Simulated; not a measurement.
# Collinear magnetic orders of GdRu2, part 2 of 2

Wanted: the moments of GdRu2 and the energy of each order that was tried.

Plane-wave spin-polarised DFT; first run at PBEsol with U = 6 eV on Gd f; each input names its own settings.

So far, largest site moment (μB): step 2 (start 1: ferro ++) 7.12; step 3 (order 2, typed as antiferro +−) 7.08; step 4 (run 3 (antiferro q=(0,1/2,1/2) +−+−)) 7.08; step 5 (start 4: antiferro q=(0,0,1/2) +−+−) 7.08.

**6. Start 5: antiferro q=(1/2,1/2,1/2) +−−+**

Level of this step: PBEsol with U = 6 eV on Gd f; plane-wave spin-polarised DFT, collinear, default PAW files, self-consistent single point.

The density is converged from the given moments; the state reached depends on that start.

The cell is doubled to 12 atoms to hold this order.

This run holds the same structure in another cell (a 5.331 → 10.661 Å, b 5.331 → 9.228 Å, c 10.661 → 9.228 Å, α 60.1 → 33.6°, β 60.1 → 30.1°, γ 60.1 → 30.1°).

input.yaml reads:

```yaml
crystal:
  lattice:
    - [5.3396333068, 3.082838727, 8.697492467]
    - [0.0, 3.082838727, 8.697492467]
    - [2.6698166534, -1.5414193635, 8.697492467]
  atoms:
    - { symbol: Gd, position: [0.81247463, 0.37505074, 0.37505074], spin: 7.0 }
    - { symbol: Gd, position: [0.31247463, 0.37505074, 0.37505074], spin: -7.0 }
    - { symbol: Gd, position: [0.687496215, 0.62500757, 0.62500757], spin: -7.0 }
    - { symbol: Gd, position: [0.187496215, 0.62500757, 0.62500757], spin: 7.0 }
    - { symbol: Ru, position: [0.50000206, 0.99999588, 0.99999588] }
    - { symbol: Ru, position: [2.06e-06, 0.99999588, 0.99999588] }
    - { symbol: Ru, position: [0.74999793, 4.895e-05, 0.50000414] }
    - { symbol: Ru, position: [0.24999793, 4.895e-05, 0.50000414] }
    - { symbol: Ru, position: [0.24995312, 4.895e-05, 4.895e-05] }
    - { symbol: Ru, position: [0.74995312, 4.895e-05, 4.895e-05] }
    - { symbol: Ru, position: [0.74999793, 0.50000414, 4.895e-05] }
    - { symbol: Ru, position: [0.24999793, 0.50000414, 4.895e-05] }
magnetization:
  spin_polarized: true
kpoints:
  mp_grid: { grid: [4, 8, 8] }
hamiltonian:
  xc: pbesol
  hubbard:
    sites: [{ species: Gd, l: f, u_eff: 6.0 }]
    projectors: ortho-atomic
scf:
  occupations: { method: fermi_dirac, width: 0.05 }
  lower_state_search: "off"
checkpoint:
  write: ground.run
  compress: false
  write_wavefunctions: false
  write_every: 100000
```

Launch:

```bash
$ dft run input.yaml --threads 8 --pin off --max-ram 15360MiB --backend cpu --events-out ev --progress --plain --runs-dir out
```

Numbers of over 12 decimals in the logs are rounded to 6 here.

Log:

```text
[...]
Crystal: 12 atoms, lattice volume = 214.757 Å³
Basis set: ecut = 420 eV, 4181 PW (Γ), FFT grids on a1−a3, a2−a3, a3
Bands: 137, of which v1, the nominal top of the filled ones, is band 100 counted from 1 (99 counted from 0)
Symmetry: 6 space group operations
[...]
k-points: 35 of 256 (time reversal used)
[...]
Free energy (F): -83445.340361 eV
[...]
Internal energy: -83445.219253 eV  (E = F + TS)
E sigma→0 (E₀):  -83445.279807 eV
Entropy (-TS):   -0.121109 eV (-10.092 meV/atom)
Fermi energy:    19.019338 eV
[...]
Occupation matrices written to <dir>
[key lines of the parts left out:]
SCF converged after 15 iterations
Magnetization: 0.0000 μB (100.0000 up, 100.0000 down)
```

It took 18 s on 8 threads of Arm Neoverse V2, shared host; peak memory 2.5 GiB; 2.4 min of CPU time.

The run ends antiferromagnetic, with moments up to 7.08 μB, 4.98 meV an atom above the first run in free energy.

**7. Order 6, typed as antiferro q=(0,0,1/2) +−−+**

This order needs a doubled cell of 12 atoms.

input.yaml, the sections that differ from step 6:

```yaml
crystal:
  lattice:
    - [2.6698166534, 1.5414193635, 4.3487462335]
    - [-2.6698166534, 1.5414193635, 4.3487462335]
    - [0.0, -6.165677454, 8.697492467]
  atoms:
    - { symbol: Gd, position: [0.37505074, 0.37505074, 0.18752537], spin: 7.0 }
    - { symbol: Gd, position: [0.37505074, 0.37505074, 0.68752537], spin: -7.0 }
    - { symbol: Gd, position: [0.62500757, 0.62500757, 0.312503785], spin: -7.0 }
    - { symbol: Gd, position: [0.62500757, 0.62500757, 0.812503785], spin: 7.0 }
    - { symbol: Ru, position: [0.99999588, 0.99999588, 0.49999794] }
    - { symbol: Ru, position: [0.99999588, 0.99999588, 0.99999794] }
    - { symbol: Ru, position: [4.895e-05, 4.895e-05, 0.25000207] }
    - { symbol: Ru, position: [4.895e-05, 4.895e-05, 0.75000207] }
    - { symbol: Ru, position: [0.50000414, 4.895e-05, 2.4475e-05] }
    - { symbol: Ru, position: [0.50000414, 4.895e-05, 0.500024475] }
    - { symbol: Ru, position: [4.895e-05, 0.50000414, 2.4475e-05] }
    - { symbol: Ru, position: [4.895e-05, 0.50000414, 0.500024475] }
kpoints:
  mp_grid: { grid: [8, 8, 4] }
# magnetization, hamiltonian, scf, checkpoint: as in step 6
```

Log:

```text
[...]
Crystal: 12 atoms, lattice volume = 214.757 Å³
Basis set: ecut = 420 eV, 4197 PW (Γ)
Bands: 137, of which v1, the nominal top of the filled ones, is band 100 counted from 1 (99 counted from 0)
Symmetry: 2 space group operations
[...]
k-points: 78 of 256 (time reversal used)
[...]
Starting moments: Σ|m| = 28 μB on 4 of 12 sites
[...]
Free energy (F): -83445.341427 eV
[...]
Internal energy: -83445.222249 eV  (E = F + TS)
E sigma→0 (E₀):  -83445.281838 eV
Entropy (-TS):   -0.119178 eV (-9.932 meV/atom)
Fermi energy:    19.019309 eV
[...]
Occupation matrices written to <dir>
[key lines of the parts left out:]
SCF converged after 17 iterations
Magnetization: 0.0000 μB (100.0000 up, 100.0000 down)
```

The job ended after 48 s (8 threads; peak memory 3.8 GiB; 6.3 min of CPU time).

The run ends antiferromagnetic, with moments up to 7.08 μB, 4.89 meV an atom above the first run in free energy.

**8. Ranking**

Lowest of the starts tried; no proof of the ground state. Ranking, by row:

| typed order | final state | order kept | energy over the lowest (meV an atom) | energy (meV a magnetic atom) | largest moment (μB) | net moment (μB a cell) | atoms |
| --- | --- | --- | --- | --- | --- | --- | --- |
| ferro ++ | ferromagnetic | yes | 0 | 0 | 7.115 | 13.5 | 6 |
| antiferro q=(0,0,1/2) +--+ | antiferromagnetic | yes | 4.887 | 14.66 | 7.08 | 0 | 12 |
| antiferro q=(0,0,1/2) +-+- | antiferromagnetic | yes | 4.967 | 14.9 | 7.084 | 0 | 12 |
| antiferro q=(1/2,1/2,1/2) +--+ | antiferromagnetic | yes | 4.976 | 14.93 | 7.084 | 0 | 12 |
| antiferro q=(0,1/2,1/2) +-+- | antiferromagnetic | yes | 5.258 | 15.77 | 7.08 | 0 | 12 |
| antiferro +- | antiferromagnetic | yes | 5.932 | 17.8 | 7.076 | 0 | 6 |

**9. Check by the couplings**

Couplings from a run on the lowest state (constrained moments), the nearest shells, then any above a tenth of the largest J:

| pair | distance (Å) | mean J (meV) | range within the shell (meV) |
| --- | --- | --- | --- |
| Gd–Gd | 3.26 | 1.10 | 0 |
| Gd–Gd | 3.27 | 1.08 | 0 |
| Gd–Gd | 5.33 | 0.352 | 0 |
| Gd–Gd | 5.34 | 0.351 | 0 |
| Gd–Gd | 6.25 | 0.322 | 0 |
| Gd–Gd | 6.26 | 0.322 | 0 |
| Gd–Gd | 7.55 | 0.0563 | 0 |
| Gd–Gd | 8.21 | 0.0134 | 0 |

With E = −Σ J e·e over ordered pairs, summed pair by pair out to 11.17 Å, the orders cost (meV a magnetic atom):

| typed order | self-consistent | from the couplings |
| --- | --- | --- |
| ferro ++ | 0.0 | 0.0 |
| antiferro q=(0,0,1/2) +--+ | 14.7 | 14.4 |
| antiferro q=(0,0,1/2) +-+- | 14.9 | 13.7 |
| antiferro q=(1/2,1/2,1/2) +--+ | 14.9 | 13.7 |
| antiferro q=(0,1/2,1/2) +-+- | 15.8 | 14.8 |
| antiferro +- | 17.8 | 17.6 |

**10. Summary of results**

| Property | Result |
| --- | --- |
| lowest state found | ferromagnetic (typed ferro ++) |
| largest site moment in that state | 7.12 μB |
| net moment a cell in that state | 13.5 μB |
| next state | antiferromagnetic, 14.7 meV a magnetic atom higher |

Of the runs that finished, the ferromagnetic state from the start «ferro ++» lies lowest, with moments up to 7.12 μB, 15 meV a magnetic atom below the next, an antiferromagnetic state. The moments on Gd change by no more than 1 % between the orders, so they keep their size. The couplings rank the orders otherwise than the self-consistent runs; why was not tested.

What this leaves open: Only free energies at a smearing of 0.05 eV are compared; with states at the Fermi level the differences shift at zero width. Only 6 distinct collinear end states were compared; further patterns, canted and longer-period orders are not in the ranking. The cell is a computed entry of a database, at its computed volume; whether it is the phase that this substance takes at low temperature was not checked, so the results belong to this structure alone. The program's own search for lower states was off in the run that this rests on. The 4f shell is half filled, so it carries no orbital moment to first order.

[Logs and program files are shortened in this print: banners, set-up blocks, solver, clock and traceback lines can be left out without a mark of their own.]

[Logs are printed without paths, hosts, clocks, repeated set-up lines and the standing remarks that a program may print on its own settings, such as how far it seeks lower states.]

[Hosts, paths, dates, database ids (printed as entryN), source tags and the programs' standing remarks are cut or masked in the printed files.]

[Where a cell is said to come from a database of computed structures, the database is the Materials Project.]
